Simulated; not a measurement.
# The hydrogen interstitial H_i (bond centre, by O) in Ga2O3 (R-3c) at charge −1, part 2 of 2

How does the lattice of Ga2O3 (R-3c) respond to H_i (bond centre, by O) at charge −1, and which states lie at the filling edge? The model is a cell of 80 host atoms with 1 H put in.

Plane-wave PAW DFT, PBEsol; relaxation and single points of a defect supercell at fixed charge in a uniform background.

So far: The starting structure; Relaxation, PBEsol.

**3. Single point on the relaxed structure**

Level of this step: plane-wave PAW DFT, PBEsol; single point of a charged defect supercell on the structure relaxed with PBEsol; PAW set soft_1.

Defect states can disperse in a cell of this size, so the energy is taken again at a 2×2×2 shifted mesh, on the relaxed structure. This run also reports how far each state near the gap is spread.

The sampling is now a 2×2×2 shifted mesh.

The input, qm1.point/input.yaml:

```yaml
crystal:
  checkpoint: "../qm1.relax.run"
  host: checkpoint
total_charge: -1
basis:
  ecutwfc: 420
  xc_grid: 2
hamiltonian:
  xc: pbesol
  pseudopotentials: { kind: paw, paw: { folder: soft_1 }, xc_functional: pbe }
kpoints:
  mp_grid: { grid: [2, 2, 2], shift: [0.5, 0.5, 0.5] }
scf:
  occupations: { method: fermi_dirac, width: 0.01 }
  max_iter: 100
output:
  forces: true
  eigenvalues: true
  charged_corrections:
    epsilon: [4.48, 4.48, 4.34]
    static_epsilon: [13.08, 13.08, 18.82]
    defect_position: [0.526396, 0.352188, 0.450605]
  eigenstates: { localisation: true }
  populations: true
  band_densities: [{ bands: [v1, v1] }, { bands: [c1, c1] }]
  write_density: true
  write_potential: true
  volumetric_format: npy
checkpoint:
  read: "../qm1.relax.run"
  write: "../qm1.point.run"
  compress: false
  write_wavefunctions: false
  write_every: 100000
```

Command:

```
dft run input.yaml --threads 4 --pin off --max-ram 15073MiB --backend cpu --events-out ev --progress --plain --runs-dir out
```

Numbers of over 12 decimals in the logs are rounded to 6 here.

What it wrote:

```text
[...]
crystal.checkpoint: the structure is that of <dir>, a `relax` run, at its step 16: its result, under pbesol at a charge of -1 e; 81 atoms read, 0 with a starting moment; crystal.structure_sha256 for this input is
[...]
Crystal: 81 atoms, lattice volume = 776.784 Å³
Basis set: ecut = 420 eV, 15215 PW (Γ), exchange–correlation on 144×144×144 points (8 copies of the dense FFT grid, shifted against one another)
Bands: 434, of which v1, the nominal top of the filled ones, is band 353 counted from 1 (352 counted from 0)
Symmetry: 1 space group operations
[...]
k-points: 4 of 8 (time reversal used)
[...]
SCF iter   6: F=-146734.978931 eV  HF=-146734.978931 eV  |F-HF|=9.66e-9  |Δ(HF+E_count)|=   8.93e-8  Δρ=2.33e-6  dr2=3.44e-8  ethr=1.42e-11  ⟨swp⟩=10.0  Hψ=13175  notcnv=0
SCF 1 converged in 6 iterations: F = -146734.978931 eV  dr2 = 3.44e-8
[...]
SCF converged after 6 iterations
Free energy (F): -146734.978931 eV
[...]
Internal energy: -146734.978931 eV  (E = F + TS)
E sigma→0 (E₀):  -146734.978931 eV
Fermi energy:    13.445763 eV
[...]
--- Forces (eV/Å), atoms counted from 1 ---
  atom   1  Ga     0.01508692    -0.00778727     0.00454366
  atom   2  Ga     0.00217551    -0.00578992     0.00086222
  [... 12 atoms left out ...]
  atom  15  O     -0.03371574     0.02024074    -0.01355526
  [... 3 atoms left out ...]
  atom  19  O     -0.00335364    -0.00717611     0.00100118
  atom  20  O     -0.03841192     0.01021389    -0.00447113
  [... 8 atoms left out ...]
  atom  29  O      0.00400779     0.02306115     0.00653557
  [... 12 atoms left out ...]
  atom  42  Ga    -0.00054129    -0.01965080    -0.00337254
  [... 4 atoms left out ...]
  atom  47  O     -0.02177904    -0.00837695     0.01290233
  atom  48  O      0.00042379     0.01302807    -0.02461542
  [... 4 atoms left out ...]
  atom  53  Ga     0.00047518     0.00063782     0.01413601
  [... 27 atoms left out ...]
  atom  81  H     -0.00337709    -0.00675045     0.00317264
  max |Σ_I F_I| component: 1.67e-5 eV/Å
[...]
F Makov-Payne    = n/a  (the rows are of the electrons' constant alone; dft place-levels tells what screens the charge)
[...]
--- Band table (eV) ---
[...]
[... further k-points left out ...]
--- Löwdin populations: 81 sites ---
  site symbol       q [e]
     0     Ga     12.0140
     1     Ga     12.0064
  [... 12 atoms left out ...]
    14      O      6.6530
  [... 3 atoms left out ...]
    18      O      6.6483
    19      O      6.6593
  [... 8 atoms left out ...]
    28      O      6.6593
  [... 12 atoms left out ...]
    41     Ga     12.0080
  [... 4 atoms left out ...]
    46      O      6.6552
    47      O      6.5918
  [... 4 atoms left out ...]
    52     Ga     12.0087
  [... 27 atoms left out ...]
    80      H      0.6345
  spilling = 0.002502 (of n_electrons = 706.000000)
--- Band densities, each state counted as filled ---
  window                                       electrons  max residual (eV)  cut levels
  bands: [v1, v1]                               2.000000             1.8e-9           0
  bands: [c1, c1]                               2.000000             1.2e-4           0
```

Wall time 2.4 min (4 threads of Arm Neoverse V1, shared host); peak memory 5.8 GiB; 9.3 min of CPU time.

Under PBEsol at a 2×2×2 shifted mesh the largest force component on this structure is 0.05 eV/Å.

States next to the filling edge at the first k-point, on the run's own zero (eigenstates.tsv). The participation number counts the atoms that a state is spread over, of 81; bands count from 0.

```tsv
spin	band	energy (eV)	occupation	participation	largest share on	share
both	347	8.773	2.00	34.8	O15	0.07
both	348	8.790	2.00	35.9	O17	0.07
both	349	8.808	2.00	31.4	O18	0.08
both	350	8.816	2.00	30.2	O28	0.08
both	351	8.824	2.00	34.4	O35	0.07
both	352	12.092	2.00	80.1	Ga54	0.02
both	353	13.922	0.00	79.5	Ga54	0.02
both	354	14.976	0.00	57.2	Ga53	0.06
both	355	15.015	0.00	66.2	Ga11	0.04
both	356	15.069	0.00	69.7	Ga41	0.03
both	357	15.209	0.00	53.1	Ga54	0.06
```

Under PBEsol at the first k-point of a 2×2×2 shifted mesh, the highest filled state is spread over 80 of 81 atoms, and the lowest empty one, 1.83 eV above it, is spread over 80 of 81 atoms.

Löwdin populations of the atoms near the centre, and their excess over far atoms of the same element, which can also hold differences between inequivalent host sites (the log counts sites from 0):

```tsv
atom	distance from the centre (Å)	electrons	excess
O48	0.83	6.592	-0.061
Ga1	1.16	12.014	0.006
H81	1.31	0.635	-
O15	2.23	6.653	0.000
O20	2.33	6.659	0.007
O47	2.34	6.655	0.003
O29	2.37	6.659	0.007
Ga53	2.41	12.009	0.001
```

Smooth density of the highest filled band in the bc plane at fractional x = 0.526, through the centre, with atoms of O and Ga and H within 0.45 Å of it.

Ten even steps from '0' (-0.38 × 1e-2 Å⁻³) to '9' (3.65 × 1e-2 Å⁻³), each cell a mean:
```
111111111111111111111111111111
111111111111111111111111111111
111111111122221111111111112221
111111111112221111111111111221
112211111111121112111111111111
113531111253111113421111255211
111331111289411111221111159611
221111111126521221111111114421
222211111111111222211111111111
210122111111111221121111111111
121122111111111122122111111111
112222111111111112221111111111
111111111111111111111111111111
111111111111111111111111111111
111111111111111111111111111211
111111111111111111111111111111
112111111111111112111111111111
112421111254111112321111254211
111221111159511111221111158511
111111111114521121111111113421
122211111111111122211111111111
110121111111111121121111111111
121121111111111121122111111111
111221111111111111221111111111
```
Columns run along b (10.7 Å), rows up along c (10.7 Å). Atoms in or near the plane, at fractional coordinates: O at (0.12, 0.28), O at (0.12, 0.77), O at (0.62, 0.78), Ga at (0.07, 0.08), O at (0.38, 0.22), Ga at (0.07, 0.58), O at (0.37, 0.71), Ga at (0.57, 0.07), O at (0.87, 0.22), Ga at (0.58, 0.57), O at (0.87, 0.73), H at (0.36, 0.53).

Smooth density of the lowest empty band in the bc plane at fractional x = 0.526, through the centre, with atoms of O and Ga and H within 0.45 Å of it.

Ten even steps from '0' (-0.31 × 1e-2 Å⁻³) to '9' (4.10 × 1e-2 Å⁻³), each cell a mean:
```
111111100000111011111110001111
100011111111111000011111111111
000001001111111000000000111111
000001100011211000000000001111
012210100010111011110100111111
013431110243111012321110245201
111221010289511111111110159610
111110011137511111000011014410
111111000001111121110000000100
110121100000001121111100000001
121122100000111121111100000001
111221110100111111111100000001
011111110010011111111110000111
000011110011111000011101111111
000000000011111000000000111111
000000000001111000000000001111
011110100010011001110100111011
012320110144200001220110144201
101111010169510101111010158510
111000011024420111000011014310
111110000001100111110000000100
110111000000001110111000000001
111111100000001111111100000001
111111100000000111111100000001
```
Columns run along b (10.7 Å), rows up along c (10.7 Å). Atoms in or near the plane, at fractional coordinates: O at (0.12, 0.28), O at (0.12, 0.77), O at (0.62, 0.78), Ga at (0.07, 0.08), O at (0.38, 0.22), Ga at (0.07, 0.58), O at (0.37, 0.71), Ga at (0.57, 0.07), O at (0.87, 0.22), Ga at (0.58, 0.57), O at (0.87, 0.73), H at (0.36, 0.53).

Electrostatic potential energy in the bc plane at fractional x = 0.526, through the centre, with atoms of O and Ga and H within 0.45 Å of it. With pseudopotentials it is smooth inside the atoms' cores, unlike the true potential.

Ten even steps from '_' (-23 eV) to '@' (17 eV), each cell a mean:
```
@@@@%%%%####%%%%%%##**##%%%%@@@@@@%%%%####%%%%%%##**##%%%%@@
@@@@@@@@@@@@@@@@%%##******##%%@@@@@@@@@@%%%%%%%%##******##%%
@@@@@@@@@@@@@@@@@@%%**++****##@@@@@@@@@@@@@@@@@@%%**++****##
%%%%%%@@@@@@@@@@@@@@%%******##%%%%%%@@@@@@@@@@@@%%%%##****##
%%**--==##%%%%%%%%%%##%%%%##%%%%**--++%%%%%%%%%%**++######%%
%%**..__::##%%%%%%--..::**%%%%%%##..__--##%%%%%%::____==%%%%
####++::..**%%%%%%==____..**%%%%##**::::**%%%%%%++______++%%
++******##%%%%%%%%%%--____--##******####%%%%%%%%%%++..__--**
##@@@@##**%%@@@@%%%%%%**==++##**%%%%##**%%@@@@@@@@@@%%####**
**@@@@@@##**%%@@%%%%####%%%%%%**%%@@@@##**%%@@@@@@@@@@@@@@%%
####%%@@%%++##%%%%%%##++##%%%%##**%%@@@@++##%%%%%%@@@@@@@@@@
%%##********##%%%%##****##%%%%%%%%##****++##%%%%##%%%%@@@@@@
@@@@%%%%####%%%%%%##**##%%%%%%@@@@%%%%####%%%%%%##**##%%%%@@
@@@@@@@@@@@@@@@@%%%%##**##%%%%@@@@@@@@@@%%%%%%%%##******##%%
@@@@@@@@@@@@@@@@@@%%##****##%%@@@@@@@@@@@@@@@@@@%%**++****%%
%%%%%%@@@@@@@@@@@@@@%%##****%%%%@@@@@@@@@@@@@@@@%%%%******##
%%**--==##%%%%%%%%##**######%%%%##==++%%%%%%%%%%##++######%%
%%##::__--##%%%%%%--__..++%%%%%%##::..--##%%%%%%--____==%%%%
####**--::**%%%%%%++______++%%%%%%**--::**%%%%%%++______==%%
********##%%%%%%%%%%++..__::##******####%%%%%%%%%%++..__::**
**@@@@##**%%@@@@@@@@@@%%****##**%%%%##**%%@@@@@@@@@@%%######
**%%@@@@##**%%@@@@@@@@@@@@@@%%**@@@@@@##**%%@@@@@@@@@@@@@@%%
##**%%@@%%++##%%%%%%@@@@@@@@@@##**%%@@@@**##%%%%%%@@@@@@@@@@
@@%%##******##%%%%##%%%%@@@@@@@@%%******++##%%%%##%%%%@@@@@@
```
Columns run along b (10.7 Å; values clipped at the 3rd and 97th percentile), rows up along c (10.7 Å). Atoms in or near the plane, at fractional coordinates: O at (0.12, 0.28), O at (0.12, 0.77), O at (0.62, 0.78), Ga at (0.07, 0.08), O at (0.38, 0.22), Ga at (0.07, 0.58), O at (0.37, 0.71), Ga at (0.57, 0.07), O at (0.87, 0.22), Ga at (0.58, 0.57), O at (0.87, 0.73), H at (0.36, 0.53).

**4. Summary of results**

```yaml
charge: −1
total_moment: none, the run has no spin polarisation
energy_gained_in_the_first_finished_relaxation_of_this_state_as_set_up: 12.33 eV, from the start as set up
largest_displacement_from_the_places_given_at_the_start: 1.31 Å
neighbours_of_h81: O 1.01, O 1.71, Ga 2.09, Ga 2.22, O 2.30, Ga 2.39 Å
highest_filled_state_at_the_first_k_point: spread over 80 of 81 atoms
lowest_empty_state_at_the_first_k_point: 1.83 eV above it, spread over 80 of 81 atoms
```

**Reading.** At charge −1 the cell relaxes by 12.33 eV from its start (a figure that depends in part on that start) in its first finished relaxation; after the last one (PBEsol) atoms stand up to 1.31 Å from the places given at the start; at the first k-point the highest filled state is spread over 80 of 81 atoms and the lowest empty one lies 1.83 eV above it. The energy fell by 12.328 eV from the randomly displaced start; against the sites as typed, H81 ends farthest off, by 1.31 Å, once the mean shift is taken out. H81 ends 1.31 Å from where it was put, so the defect's name tells the start alone. Keep in mind: PBEsol makes the gap too small and tends to spread out bound carriers.

[Logs are printed without paths, hosts, clocks, repeated set-up lines and the standing remarks that a program may print on its own settings, such as how far it seeks lower states.]

[Hosts, paths, dates, database ids (printed as entryN), source tags and the programs' standing remarks are cut or masked in the printed files.]

[A defect's name tells the site on which it was built; relaxed atoms can leave that site.]

[For some hosts the program warned that the k-mesh of the response run may be too coarse for force constants and the static dielectric constant; such warnings are not shown here.]
